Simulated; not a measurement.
# CoPd: which magnetic order is lowest

A self-consistent run ends on one state, which hangs on the start. Several orders of CoPd are therefore started and their energies compared.

Calculated with an electronic-structure code; PBEsol; plane-wave spin-polarised DFT, collinear, PAW, self-consistent single point; PAW set soft_1.

Report form: the programs' logs are mostly left out.

### Step 1. The structure

The structure is trigonal, space group R-3m (No. 166). The conventional cell has a = 2.692 Å, b = 2.692 Å, c = 12.882 Å, α = 90.00°, β = 90.00°, γ = 120.00°. Nearest to Co lie 6 Pd at 2.65 Å and 6 Co at 2.69 Å. Nearest to Pd lie 6 Co at 2.65 Å and 6 Pd at 2.69 Å. Farther neighbours are not listed.

### Step 2. Start 1: ferro +

The first start has every moment pointing the same way.

File input.yaml:

```yaml
crystal:
  lattice:
    - [1.3459330638, 0.7770748167, 4.2939193827]
    - [-1.3459330638, 0.7770748167, 4.2939193827]
    - [0.0, -1.5541496334, 4.2939193827]
  atoms:
    - { symbol: Co, position: [0.0, 0.0, 0.0], spin: 2.0 }
    - { symbol: Pd, position: [0.5, 0.5, 0.5] }
magnetization:
  spin_polarized: true
kpoints:
  mp_grid: { grid: [18, 18, 18] }
hamiltonian:
  xc: pbesol
  pseudopotentials: { kind: paw, paw: { folder: soft_1 }, xc_functional: pbe }
scf:
  occupations: { method: fermi_dirac, width: 0.1 }
  lower_state_search: "off"
checkpoint:
  write: ground.run
  compress: false
  write_wavefunctions: false
  write_every: 100000
output:
  write_density: true
  write_potential: true
  elf: true
  volumetric_format: npy
```

Command:

```
> dft run input.yaml --threads 4 --pin off --max-ram 8192MiB --backend cpu --events-out ev --progress --plain --runs-dir out
```

Elapsed: 17 s, on 4 threads of Arm Neoverse V2, shared host; peak memory 0.74 GiB.

Site moment by atom:

| atom | site moment (μB) |
| --- | --- |
| Co1 | 1.97 |
| Pd2 | 0.31 |

The run ends ferromagnetic, with moments up to 1.97 μB.

Spin density in the ac plane of the conventional cell at fractional y = 0.000, with atoms of Co and Pd within 0.2 Å of it.

Values in e/Å³, 24 rows by 16 columns, each cell a mean:
```
2.9 2.3 1.2 0.5 0.2 0.1 0.0 0.0 0.0 0.0 0.0 0.1 0.2 0.5 1.2 2.3
0.1 0.1 0.1 0.0 0.0 0.0 0.0 0.0 0.0 0.0 0.0 0.0 0.0 0.0 0.1 0.1
0.0 0.0 0.0 0.0 0.0 0.0 0.0 0.0 0.0 0.0 0.0 0.0 0.0 0.0 0.0 0.0
0.0 0.0 0.0 0.0 0.0 0.0 0.0 0.0 0.0 0.0 0.0 0.0 0.0 0.0 0.0 0.0
0.0 0.0 0.0 0.0 0.0 0.0 0.0 0.0 0.0 0.0 0.0 0.0 0.0 0.0 0.0 0.0
0.0 0.0 0.0 0.0 0.0 0.0 0.0 0.0 0.0 0.0 0.0 0.0 0.0 0.0 0.0 0.0
0.0 0.0 0.0 0.0 0.0 0.0 0.0 0.0 0.0 0.0 0.0 0.0 0.0 0.0 0.0 0.0
0.0 0.0 0.0 0.0 0.0 0.0 0.1 0.1 0.1 0.1 0.1 0.0 0.0 0.0 0.0 0.0
0.0 0.0 0.0 0.0 0.0 0.0 0.1 0.1 0.1 0.1 0.1 0.0 0.0 0.0 0.0 0.0
0.0 0.0 0.0 0.0 0.0 0.0 0.0 0.0 0.0 0.0 0.0 0.0 0.0 0.0 0.0 0.0
0.1 0.1 0.1 0.0 0.0 0.0 0.0 0.0 0.0 0.0 0.0 0.0 0.0 0.0 0.1 0.1
0.3 0.2 0.2 0.1 0.1 0.0 0.0 0.0 0.0 0.0 0.0 0.0 0.1 0.1 0.2 0.2
0.3 0.2 0.2 0.1 0.1 0.0 0.0 0.0 0.0 0.0 0.0 0.0 0.1 0.1 0.2 0.2
0.1 0.0 0.0 0.0 0.0 0.0 0.0 0.0 0.0 0.0 0.0 0.0 0.0 0.0 0.0 0.0
0.0 0.0 0.0 0.0 0.0 0.0 0.0 0.0 0.0 0.0 0.0 0.0 0.0 0.0 0.0 0.0
0.0 0.0 0.0 0.0 0.0 0.0 0.1 0.1 0.1 0.1 0.1 0.0 0.0 0.0 0.0 0.0
0.0 0.0 0.0 0.0 0.0 0.0 0.1 0.1 0.1 0.1 0.1 0.0 0.0 0.0 0.0 0.0
0.0 0.0 0.0 0.0 0.0 0.0 0.0 0.0 0.0 0.0 0.0 0.0 0.0 0.0 0.0 0.0
0.0 0.0 0.0 0.0 0.0 0.0 0.0 0.0 0.0 0.0 0.0 0.0 0.0 0.0 0.0 0.0
0.0 0.0 0.0 0.0 0.0 0.0 0.0 0.0 0.0 0.0 0.0 0.0 0.0 0.0 0.0 0.0
0.0 0.0 0.0 0.0 0.0 0.0 0.0 0.0 0.0 0.0 0.0 0.0 0.0 0.0 0.0 0.0
0.0 0.0 0.0 0.0 0.0 0.0 0.0 0.0 0.0 0.0 0.0 0.0 0.0 0.0 0.0 0.0
0.3 0.3 0.2 0.1 0.1 0.0 0.0 0.0 0.0 0.0 0.0 0.0 0.1 0.1 0.2 0.3
5.0 3.9 1.9 0.7 0.2 0.1 0.0 0.0 0.0 0.0 0.0 0.1 0.2 0.7 1.9 3.9
```
Columns run along a (2.7 Å), rows up along c (12.9 Å), edges of the conventional cell, whose origin can differ from the input's. Atoms in or near the plane, at fractional coordinates: Co at (0.00, 0.00), Pd at (0.00, 0.50).

Valence density in the ac plane of the conventional cell at fractional y = 0.000, with atoms of Co and Pd within 0.2 Å of it. It is the smooth field of the valence electrons, not physical close to the nuclei.

Ten steps, logarithmic in the rise over the least value, from '0' (0 e/Å³) to '9' (37 e/Å³), each cell a mean:
```
8865310000013568
2211000000000112
0000011111110000
0001122333221100
0000112333211000
0000001111100000
0000000111000000
0000011222110000
0000011121110000
1000000000000000
5443210000012344
8776431101134677
7765421000124567
3322100000001223
0000000000000000
0000011222110000
0000011121110000
0000000000000000
0000011111110000
0001122333221100
0000112333211000
0000000111000000
4432100000001234
9975310000013589
```
Columns run along a (2.7 Å), rows up along c (12.9 Å), edges of the conventional cell, whose origin can differ from the input's. Atoms in or near the plane, at fractional coordinates: Co at (0.00, 0.00), Pd at (0.00, 0.50).

ELF in the ac plane of the conventional cell at fractional y = 0.000, with atoms of Co and Pd within 0.2 Å of it. It is the smooth field of the valence electrons, not physical close to the nuclei.

Ten even steps from '_' (0.17) to '@' (0.67), each cell a mean:
```
##**==::..____......____..::==**
..__________..........__________
..............::::::............
......__..::--======--::....__..
________..::----------::..______
__________................______
......______________________....
::::..______________________..::
::::::..__________________..::::
::::......______________......::
----==--::..............----==--
..::--====--..______..--====--::
::----====--..______..--====----
------::::..............::::----
::::::....______________....::::
::::..______________________..::
......______________________....
......______________________....
__________....::::::....________
..____....::--======--::..______
..........::----==----::........
................................
::::..________......________..::
@@%%**--..____......____..--**%%
```
Columns run along a (2.7 Å), rows up along c (12.9 Å), edges of the conventional cell, whose origin can differ from the input's. Atoms in or near the plane, at fractional coordinates: Co at (0.00, 0.00), Pd at (0.00, 0.50).

### Step 3. Order 2, typed as antiferro q=(0,1/2,1/2) +−

Wavevectors q are in fractions of the reciprocal vectors of the first cell as typed.

Opposed moments come next; the k mesh has the same density, so that energies compare.

This order needs a doubled cell of 4 atoms.

input.yaml, the sections that differ from step 2:

```yaml
crystal:
  lattice:
    - [1.3459330638, 0.7770748167, 4.2939193827]
    - [-2.6918661276, 1.5541496334, 8.5878387654]
    - [-1.3459330638, -0.7770748167, 8.5878387654]
  atoms:
    - { symbol: Co, position: [0.0, 0.0, 0.0], spin: 2.0 }
    - { symbol: Co, position: [0.0, 0.5, 0.0], spin: -2.0 }
    - { symbol: Pd, position: [0.5, 0.0, 0.5] }
    - { symbol: Pd, position: [0.5, 0.5, 0.5] }
kpoints:
  mp_grid: { grid: [18, 9, 18] }
# magnetization, hamiltonian, scf, checkpoint: as in step 2
# output: removed
```

It took 36 s on 4 threads; peak memory 2.1 GiB; 2.4 min of CPU time.

Site moment by atom:

| atom | site moment (μB) |
| --- | --- |
| Co1 | 1.70 |
| Co2 | -1.70 |
| Pd3 | -0.09 |
| Pd4 | 0.09 |

The run ends antiferromagnetic, with moments up to 1.70 μB, 123 meV an atom above the first run in free energy.

### Step 4. Start 3: antiferro q=(0,0,1/2) +−

The density is converged from the given moments; the state reached depends on that start.

The cell is doubled to 4 atoms to hold this order.

This run holds the same structure in another cell (b 9.133 → 4.567 Å, c 8.727 → 9.133 Å, α 17.1 → 34.3°, β 30.2 → 34.3°).

input.yaml, the sections that differ from step 3:

```yaml
crystal:
  lattice:
    - [1.3459330638, 0.7770748167, 4.2939193827]
    - [-1.3459330638, 0.7770748167, 4.2939193827]
    - [0.0, -3.1082992668, 8.5878387654]
  atoms:
    - { symbol: Co, position: [0.0, 0.0, 0.0], spin: 2.0 }
    - { symbol: Co, position: [0.0, 0.0, 0.5], spin: -2.0 }
    - { symbol: Pd, position: [0.5, 0.5, 0.25] }
    - { symbol: Pd, position: [0.5, 0.5, 0.75] }
kpoints:
  mp_grid: { grid: [18, 18, 9] }
# magnetization, hamiltonian, scf, checkpoint: as in step 3
```

It took 36 s on 4 threads; peak memory 2 GiB; 2.3 min of CPU time.

Site moment by atom:

| atom | site moment (μB) |
| --- | --- |
| Co1 | 1.77 |
| Co2 | -1.77 |
| Pd3 | 0.00 |
| Pd4 | 0.00 |

The run ends antiferromagnetic, with moments up to 1.77 μB, 98.6 meV an atom above the first run in free energy.

### Step 5. Order 4, typed as antiferro q=(1/2,1/2,1/2) +−

A self-consistent run from these starting moments shows which magnetic state they lead to.

This order needs a doubled cell of 4 atoms.

This run holds the same structure in another cell (a 4.567 → 9.133 Å, b 4.567 → 8.727 Å, c 9.133 → 8.727 Å, α 34.3 → 17.7°, β 34.3 → 17.1°, γ 34.3 → 17.1°).

input.yaml, the sections that differ from step 4:

```yaml
crystal:
  lattice:
    - [2.6918661276, 1.5541496334, 8.5878387654]
    - [0.0, 1.5541496334, 8.5878387654]
    - [1.3459330638, -0.7770748167, 8.5878387654]
  atoms:
    - { symbol: Co, position: [0.0, 0.0, 0.0], spin: 2.0 }
    - { symbol: Co, position: [0.5, 0.0, 0.0], spin: -2.0 }
    - { symbol: Pd, position: [0.75, 0.5, 0.5] }
    - { symbol: Pd, position: [0.25, 0.5, 0.5] }
kpoints:
  mp_grid: { grid: [9, 18, 18] }
# magnetization, hamiltonian, scf, checkpoint: as in step 4
```

Run time: 14 s. Hardware: 4 threads; peak memory 0.94 GiB; 56 s of CPU time.

The run ends antiferromagnetic, with moments up to 1.93 μB, 39.8 meV an atom above the first run in free energy.

### Step 6. The states side by side

Lowest of the starts tried; no proof of the ground state. Ranking, by row:

| typed order | final state | order kept | energy over the lowest (meV an atom) | energy (meV a magnetic atom) | largest moment (μB) | net moment (μB a cell) | atoms |
| --- | --- | --- | --- | --- | --- | --- | --- |
| ferro + | ferromagnetic | yes | 0 | 0 | 1.974 | 2.194 | 2 |
| antiferro q=(1/2,1/2,1/2) +- | antiferromagnetic | yes | 39.76 | 79.51 | 1.928 | 0 | 4 |
| antiferro q=(0,0,1/2) +- | antiferromagnetic | yes | 98.61 | 197.2 | 1.774 | 0 | 4 |
| antiferro q=(0,1/2,1/2) +- | antiferromagnetic | yes | 122.7 | 245.4 | 1.703 | 0 | 4 |

### Step 7. Check by the couplings

Couplings from a run on the lowest state (constrained moments), the nearest shells, then any above a tenth of the largest J:

| pair | distance (Å) | mean J (meV) | range within the shell (meV) |
| --- | --- | --- | --- |
| Co–Co | 2.69 | 21.7 | 0 |
| Co–Co | 4.57 | 5.71 | 0 |
| Co–Co | 4.66 | 1.53 | 0 |
| Co–Co | 5.30 | -2.38 | 0 |
| Co–Co | 5.38 | 0.337 | 0 |
| Co–Co | 5.95 | 0.633 | 0 |
| Co–Co | 7.06 | 0.186 | 0 |
| Co–Co | 7.12 | -0.237 | 0 |

With E = −Σ J e·e over ordered pairs, summed pair by pair out to 11.73 Å, the orders cost (meV a magnetic atom):

| typed order | self-consistent | from the couplings |
| --- | --- | --- |
| ferro + | 0.0 | 0.0 |
| antiferro q=(1/2,1/2,1/2) +- | 79.5 | 66.6 |
| antiferro q=(0,0,1/2) +- | 197.2 | 180.5 |
| antiferro q=(0,1/2,1/2) +- | 245.4 | 236.9 |

### Step 8. Summary of results

```
lowest state found                : ferromagnetic (typed ferro +)
largest site moment in that state : 1.97 μB
net moment a cell in that state   : 2.19 μB
next state                        : antiferromagnetic, 79.5 meV a magnetic atom higher
```

**Reading.** Of the runs that finished, the ferromagnetic state from the start «ferro +» lies lowest, with moments up to 1.97 μB, 80 meV a magnetic atom below the next, an antiferromagnetic state. The couplings rank the orders as the self-consistent runs do; the largest miss is 16.7 meV, on an order at 197 meV. These are free energies at a smearing of 0.1 eV; extrapolated to zero width the step to the next state is 94.3 meV a magnetic atom.

To bear in mind: Only free energies at a smearing of 0.1 eV are compared; with states at the Fermi level the differences shift at zero width. Only 4 distinct end states were reached, which is no proof of the ground state: further patterns and wavevectors are not in the ranking. The cell is a computed entry of a database, at its computed volume; whether it is the phase that this substance takes at low temperature was not checked, so the results belong to this structure alone. The self-consistent state leaves out spin–orbit coupling, though moments sit on 4d or 5d atoms. The program's own search for lower states was off in the run that this rests on.

[Logs and program files are shortened in this print: banners, set-up blocks, solver, clock and traceback lines can be left out without a mark of their own.]

[Logs are printed without paths, hosts, clocks, repeated set-up lines and the standing remarks that a program may print on its own settings, such as how far it seeks lower states.]

[Hosts, paths, dates, database ids (printed as entryN), source tags and the programs' standing remarks are cut or masked in the printed files.]

[Where a cell is said to come from a database of computed structures, the database is the Materials Project.]
